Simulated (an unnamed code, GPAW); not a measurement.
## Dielectric function and optical constants of TiMn3P (model structure)

Aim: the dielectric function of TiMn3P (model structure), and the optical constants that follow from it. The cell was made here by substitution or stacking, whether or not such a phase is known. It was built so: All N replaced by P and Sn replaced by Ti in the Pm-3m structure of Mn3SnN. The cell is first relaxed with the unnamed code.

Program: GPAW 26.7.0. Level of theory: DFT, revPBE, plane-wave PAW (GPAW data sets), scalar-relativistic, RPA, optical limit. Results are calculated unless marked as measured.

Most raw output is cut from this account.

**1. Starting point**

Symmetry: Pm-3m, No. 221, cubic system. The conventional cell has a = 4.392 Å, b = 4.392 Å, c = 4.392 Å, α = 90.00°, β = 90.00°, γ = 90.00°. Mn has 2 P at 2.20 Å and 4 Ti at 3.11 Å and 8 Mn at 3.11 Å nearest. Ti has 12 Mn at 3.11 Å nearest. Nearest to P lie 6 Mn at 2.20 Å. All N replaced by P and Sn replaced by Ti in the Pm-3m structure of Mn3SnN. Farther neighbours are not listed.

**2. Relaxation**

The structure was built or cut out here, so it is relaxed before any spectrum is computed.

This step: DFT, revPBE, plane-wave PAW, default files, scalar-relativistic, relaxation (unnamed code).

File input.yaml:

```yaml
crystal:
  lattice:
    - [4.39218182, 0.0, 0.0]
    - [0.0, 4.39218182, 0.0]
    - [0.0, 0.0, 4.39218182]
  atoms:
    - { symbol: Mn, position: [0.5, 0.5, 0.0], spin: 4.0 }
    - { symbol: Mn, position: [0.5, 0.0, 0.5], spin: 4.0 }
    - { symbol: Mn, position: [0.0, 0.5, 0.5], spin: 4.0 }
    - { symbol: Ti, position: [0.0, 0.0, 0.0], spin: 1.0 }
    - { symbol: P, position: [0.5, 0.5, 0.5] }
magnetization:
  spin_polarized: true
kpoints:
  mp_grid: { grid: [5, 5, 5] }
scf:
  occupations: { method: fermi_dirac, width: 0.05 }
hamiltonian:
  xc: revpbe
output:
  forces: true
  stress: true
  write_density: true
  write_potential: true
  elf: true
  volumetric_format: npy
relax:
  f_tol: 0.02
  max_steps: 50
  cell: {}
```

Run with:

```
$ dft run input.yaml --threads 1 --pin off --max-ram 4096MiB --backend cpu --events-out ev --progress --plain --runs-dir out
```

It took 40 s on 1 thread of Arm Neoverse V2, shared host; peak memory 0.41 GiB.

The steps of the relaxation:

```csv
step,energy less that of the first step (eV),largest force component (eV/Å),pressure (GPa),volume (Å³)
1,0.0000,0.0000,-3.84,84.73
2,-0.0458,0.0000,-2.31,82.43
3,-0.0605,0.0000,1.16,79.19
4,-0.0637,0.0000,-0.09,80.24
5,-0.0637,0.0000,0.00,80.17
6*,-0.0622,0.0000,0.01,80.17
```

Relaxation steps marked * repeat the geometry before them on a plane-wave basis chosen anew for their cell, so energy and pressure can jump there.

Forces are held to the 48 operations that the run works with; a distortion that breaks them can't arise in this run.

```
conventional cell, symmetrised  before  after  change
                         a (Å)   4.392  4.312  -1.8 %
                         b (Å)   4.392  4.312  -1.8 %
                         c (Å)   4.392  4.312  -1.8 %
              volume (Å³/atom)   16.95  16.03  -5.4 %
```

Final coordinates:

```xyz
5
Lattice="4.3118 0.0000 0.0000 0.0000 4.3118 0.0000 0.0000 0.0000 4.3118" Properties=species:S:1:pos:R:3 pbc="T T T"
Mn    2.1559    2.1559    0.0000
Mn    2.1559    0.0000    2.1559
Mn    0.0000    2.1559    2.1559
Ti    0.0000    0.0000    0.0000
P     2.1559    2.1559    2.1559
```

The relaxation ends with a pressure of 0.01 GPa.

**3. Ground state**

The self-consistent density comes first; it also tells whether there is a gap, which decides the occupations and the need for a Drude term.

This step: DFT, revPBE, plane-wave PAW (GPAW data sets), scalar-relativistic, ground state (GPAW 26.7.0).

File gs.py:

```python
from ase import Atoms
from ase.dft.bandgap import bandgap
from gpaw import GPAW, PW, FermiDirac

atoms = Atoms(['Mn', 'Mn', 'Mn', 'Ti', 'P'],
              cell=[[4.31183097, 0.00000000, 0.00000000],
                    [0.00000000, 4.31183097, 0.00000000],
                    [0.00000000, 0.00000000, 4.31183097]],
              scaled_positions=[[0.50000000, 0.50000000, 1.00000000],
                                [0.50000000, 1.00000000, 0.50000000],
                                [1.00000000, 0.50000000, 0.50000000],
                                [0.00000000, 0.00000000, 1.00000000],
                                [0.50000000, 0.50000000, 0.50000000]],
              pbc=[True, True, True])
atoms.set_initial_magnetic_moments([4.0, 4.0, 4.0, 1.0, 0.0])
atoms.calc = GPAW(mode=PW(450), xc='revPBE', kpts={'size': (5, 5, 5), 'gamma': True},
                  occupations=FermiDirac(0.05), maxiter=150, txt='gs.txt')
print('energy (eV)', atoms.get_potential_energy())
print('Fermi level (eV)', atoms.calc.get_fermi_level())
print('valence electrons', atoms.calc.get_number_of_electrons())
print('gap (eV)', bandgap(atoms.calc, output=None)[0])
print('direct gap (eV)', bandgap(atoms.calc, direct=True, output=None)[0])
print('moments', atoms.get_magnetic_moments().round(3).tolist())
atoms.calc.write('gs.gpw')
```

Run with:

```
$ OMP_NUM_THREADS=1 python gs.py
```

Numbers from this step:

```
energy       : -38.71 eV
Fermi energy : 7.481 eV
electrons    : 62
site moments : 2.774, 2.774, 2.774, -1.13, -0.1 μB
```

There are states at the Fermi level within the smearing, so the occupations stay smeared and the carriers get a Drude term.

**4. Bands for the response**

The response needs many more empty bands than the density does.

This step: DFT, revPBE, plane-wave PAW (GPAW data sets), scalar-relativistic, bands at fixed density (GPAW 26.7.0).

File nscf.py:

```python
from ase.dft.bandgap import bandgap
from gpaw import GPAW, FermiDirac

calc = GPAW('gs.gpw').fixed_density(kpts={'size': (8, 8, 8), 'gamma': True}, nbands=65, convergence={'bands': 59},
                                    occupations=FermiDirac(0.05), txt='nscf.txt')
print('gap (eV)', bandgap(calc, output=None)[0])
print('direct gap (eV)', bandgap(calc, direct=True, output=None)[0])
print('top band over the Fermi level (eV)', min(calc.get_eigenvalues(kpt=k)[58] for k in range(len(calc.get_ibz_k_points()))) - calc.get_fermi_level())
calc.write('full.gpw', mode='all')
```

Run with:

```
$ OMP_NUM_THREADS=1 python nscf.py
```

**5. Dielectric function, RPA**

Transitions between filled and empty bands, summed over the zone, give the optical response, so mesh, band count and broadening shape it.

The induced potential is part of this response.

This step: DFT, revPBE, plane-wave PAW (GPAW data sets), scalar-relativistic, RPA, optical limit (GPAW 26.7.0).

File df.py:

```python
from gpaw.response.df import DielectricFunction

df = DielectricFunction('full.gpw', frequencies={'type': 'nonlinear', 'domega0': 0.03, 'omega2': 8},
                        ecut=50,
                        eta=0.1,
                        nbands=59,
                        rate=0.2,
                        txt='df.txt')
for direction in ['x']:
    df.get_dielectric_function(xc='RPA', direction=direction, filename=f'df_{direction}.csv')
```

Run with:

```
$ OMP_NUM_THREADS=1 python df.py
```

Some rows of df_x.csv (energy; Re and Im without local fields; Re and Im with them):

```text
0.000000, 226.918913, 0.000000, 226.743364, 0.000000
0.460735, 12.985784, 66.609399, 12.783426, 66.626166
0.943989, 5.561850, 26.847909, 5.183975, 26.932351
1.451455, 5.237489, 20.463567, 4.744625, 20.124319
1.984998, 2.159481, 16.894026, 2.204640, 16.436576
2.546682, 0.410527, 12.091803, 0.531350, 11.962979
3.138794, -0.877321, 12.018330, -0.821065, 11.975257
3.763875, -0.977574, 8.274730, -0.971601, 8.175800
4.424758, 0.150983, 6.354922, 0.261590, 6.256057
5.124608, -0.683037, 6.498659, -0.637268, 6.587190
5.866977, -0.365507, 6.511762, -0.273262, 6.460064
6.655862, -1.461405, 5.622048, -1.224396, 5.716300
7.495775, -1.723529, 3.277976, -1.833266, 3.607595
8.391833, -0.157174, 2.919380, -0.587053, 2.937080
9.349861, -1.285709, 3.439804, -1.354878, 3.102718
10.376517, -1.443899, 1.944788, -1.446854, 1.987764
11.479449, -0.547715, 1.404872, -0.652403, 1.311976
12.667487, -0.799053, 1.119479, -0.826407, 1.114505
13.950874, -0.358794, 0.882643, -0.405428, 0.747746
```

Sum at mesh points, not converged in k. Table of Im ε, E ∥ x by photon energy; read off at these points:

```
photon energy (eV)  Im ε, E ∥ x
              1.00         25.7
              1.50         20.0
              2.00         16.3
              2.50         12.5
              2.94         13.1
              3.00         12.8
              3.50         8.80
              4.00         7.34
              4.50         6.19
              4.75         7.38
              5.00         6.97
              5.50         5.89
              6.00         6.08
              6.50         5.58
              7.00         4.98
              7.50         3.60
              8.00         3.18
              8.50         3.20
              9.00         3.33
              9.50         3.05
             10.00         2.29
             10.50         1.84
             11.00         1.53
             11.50         1.33
             12.00         1.76
             12.50         1.13
             13.00        0.929
             13.50        0.940
             14.00        0.763
             14.50        0.780
```

Values under 1 per cm are given as 1; sum at mesh points, not converged in k. Absorption coefficient, E ∥ x against photon energy:

```csv
photon energy (eV),"absorption coefficient, E ∥ x (1/cm)"
1.010,3.3e5
1.486,4.3e5
1.985,5.4e5
2.508,6.3e5
3.018,7.7e5
3.510,8.0e5
3.980,8.1e5
4.516,7.6e5
4.981,9.4e5
5.515,9.4e5
6.021,1.1e6
6.494,1.2e6
6.985,1.4e6
7.496,1.3e6
8.026,1.2e6
8.516,1.2e6
9.023,1.4e6
9.483,1.5e6
10.026,1.5e6
10.519,1.4e6
11.029,1.4e6
11.479,1.2e6
12.023,1.5e6
12.504,1.4e6
13.000,1.2e6
13.512,1.3e6
14.040,1.1e6
14.493,1.1e6
```

Sum at mesh points, not converged in k. Table of Im ε, E ∥ x by photon energy; read off at these points:

```
photon energy (eV)  without local fields  with local fields
               1.0                  25.7               25.7
               1.5                  20.4               20.0
               2.0                  16.8               16.3
               2.5                  12.6               12.5
               3.0                  12.9               12.8
               3.5                  8.89               8.80
               4.0                  7.49               7.34
               4.5                  6.28               6.19
               5.0                  6.91               6.97
               5.5                  5.94               5.89
               6.0                  6.12               6.08
               6.5                  5.54               5.58
               7.0                  4.65               4.98
               7.5                  3.27               3.60
               8.0                  2.94               3.18
               8.5                  3.27               3.20
               9.0                  3.59               3.33
               9.5                  3.31               3.05
              10.0                  2.40               2.29
              10.5                  1.84               1.84
              11.0                  1.58               1.53
              11.5                  1.43               1.33
              12.0                  1.85               1.76
              12.5                  1.14               1.13
              13.0                 0.982              0.929
              13.5                  1.04              0.940
              14.0                 0.906              0.763
              14.5                 0.890              0.780
```

The reflectivity at normal incidence, E ∥ x has structure finer than the step of the table below, so its rows give means over 0.5 eV, whole bins alone (the curve runs from 0.619 to 15.0 eV). Peaks (eV: height): 3.22: 46.8, 5.08: 37.6, 7.44: 42.1, 10.03: 42.6, 12.42: 40.9, 13.69: 36.0.

Sum at mesh points, not converged in k. Table of reflectivity at normal incidence, E ∥ x by photon energy; means over each step:

photon energy (eV), reflectivity at normal incidence, E ∥ x (%) and a bar from the least value:
```
      1.0       55.3 ##############################
      1.5       50.5 #########################
      2.0       48.1 ######################
      2.5       45.3 ###################
      3.0       45.4 ###################
      3.5       43.8 #################
      4.0       39.2 ############
      4.5       33.5 ######
      5.0       36.5 #########
      5.5       33.5 #####
      6.0       36.1 ########
      6.5       37.9 ##########
      7.0       40.9 ##############
      7.5       40.4 #############
      8.0       35.9 ########
      8.5       30.1 ##
      9.0       33.9 ######
      9.5       38.2 ###########
     10.0       41.5 ##############
     10.5       41.4 ##############
     11.0       38.8 ############
     11.5       31.3 ###
     12.0       33.5 ######
     12.5       39.5 ############
     13.0       35.5 ########
     13.5       34.9 #######
     14.0       31.7 ###
     14.5       28.6
```

The loss function −Im 1/ε at q → 0, E ∥ x has structure finer than the step of the table below, so its rows give means over 0.5 eV, whole bins alone (the curve runs from 0.619 to 15.0 eV). Peaks (eV: height): 11.56: 0.631.

Sum at mesh points, not converged in k. Table of loss function −Im 1/ε at q → 0, E ∥ x by energy loss; means over each step:

```csv
energy loss (eV),"loss function −Im 1/ε at q → 0, E ∥ x"
1.0,0.0368
1.5,0.0485
2.0,0.0603
2.5,0.0772
3.0,0.0803
3.5,0.108
4.0,0.137
4.5,0.153
5.0,0.147
5.5,0.166
6.0,0.160
6.5,0.168
7.0,0.179
7.5,0.219
8.0,0.279
8.5,0.302
9.0,0.272
9.5,0.270
10.0,0.298
10.5,0.351
11.0,0.442
11.5,0.578
12.0,0.472
12.5,0.535
13.0,0.718
13.5,0.766
14.0,1.01
14.5,1.09
```

At chosen wavelengths:

```csv
wavelength (nm),n,k,R (%),1/α
1064,3.81,3.088,53.4,27 nm
800,3.44,2.827,50.3,23 nm
633,3.09,2.682,48.3,19 nm
405,2.47,2.526,46.4,13 nm
365,2.02,2.388,45.5,12 nm
308,1.83,1.998,39.0,12 nm
193,1.53,1.855,37.8,8.3 nm
```

In reflection the computed colour is light grey: x = 0.320, y = 0.340, luminous reflectivity 47 %.

**6. Summary of results**

In words: At this level (revPBE, RPA) TiMn3P is a metal. The mesh is too coarse to trust the carriers' weight, the reflectivity or the colour to better than tens of per cent. The cell shrank by 5.4 % in volume. In reflection the computed colour is light grey: x = 0.320, y = 0.340, luminous reflectivity 47 %. The carriers' damping of 0.2 eV is typed, not computed; it shapes the response at the lowest energies. The magnetic state comes from one start and need not be the lowest. In this version of GPAW the matrix elements of the optical limit are incomplete, which can lower ε − 1 by up to a tenth where first-row anions or d states rule, and shift it by more in d metals. GPAW's carrier term has the form −ωp²/(ω + i·rate)², which damps like twice the rate and fails at low energy, so the curves leave the lowest energies out. The sum runs over mesh points 0.18 Å⁻¹ apart with no interpolation, so peaks are partly noise of the mesh, and the Drude plasma energy, a sum over the Fermi surface, isn't converged.

[Machine, clock and banner lines and Python warnings are left out of the logs.]

[Logs are printed without paths, hosts, clocks, repeated set-up lines and the standing remarks that a program may print on its own settings, such as how far it seeks lower states.]

[Hosts, paths, dates, database ids (printed as entryN), source tags and the programs' standing remarks are cut or masked in the printed files.]
